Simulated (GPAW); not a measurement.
Planning a run of GPAW 26.7.0 on AgRhO2 (R-3m). The input:

```python
import json
import numpy as np
from gpaw.mpi import world
from gpaw.response.g0w0 import G0W0

gw = G0W0('full.gpw',
    filename='gw',
    kpts=[0, 11, 12],
    bands=(20, 24),
    ecut=39,
    nbands=30,
    integrate_gamma='WS',
    ppa=True)
gw.calculate()
res = {mode: {k: v for k, v in r.items() if k != 'sigma_eskwn'}
       for mode, r in gw.all_results.items()}

if world.rank == 0:
    with open('result.json', 'w') as f:
        json.dump(res, f, default=lambda x: x.tolist())
```

```sh
mpirun -n 4 gpaw python run.py
```

The stored states that it reads are on a 4×4×4 mesh. The structure is trigonal, space group R-3m (No. 166). The conventional cell has a = 3.118 Å, b = 3.118 Å, c = 18.999 Å, α = 90.00°, β = 90.00°, γ = 120.00°. Nearest to Ag lie 2 O at 2.15 Å. Nearest to Rh lie 6 O at 2.07 Å. Nearest to O lie 3 Rh at 2.07 Å and 1 Ag at 2.15 Å. Farther neighbours and most contacts between anions are not listed.

Question: Estimate wall time and host memory on 4 MPI ranks of Arm Neoverse V1, shared host.

It took 53 s; on shared hardware allow 27 s to 1.8 min. Peak host memory was 3.0 GiB.

The screening grows as filled bands × empty bands × pairs of k points, times the square of the screening basis for the matrix.

[Paths, hosts, dates, memory and timing lines, banners, echoed tables and standing remarks are left out of the program output.]

[Logs are printed without paths, hosts, clocks, repeated set-up lines and the standing remarks that a program may print on its own settings, such as how far it seeks lower states.]

[Runs of the session that timed out or met a known fault of the program may be left out.]

[Hosts, paths, dates, database ids (printed as entryN), source tags and the programs' standing remarks are cut or masked in the printed files.]
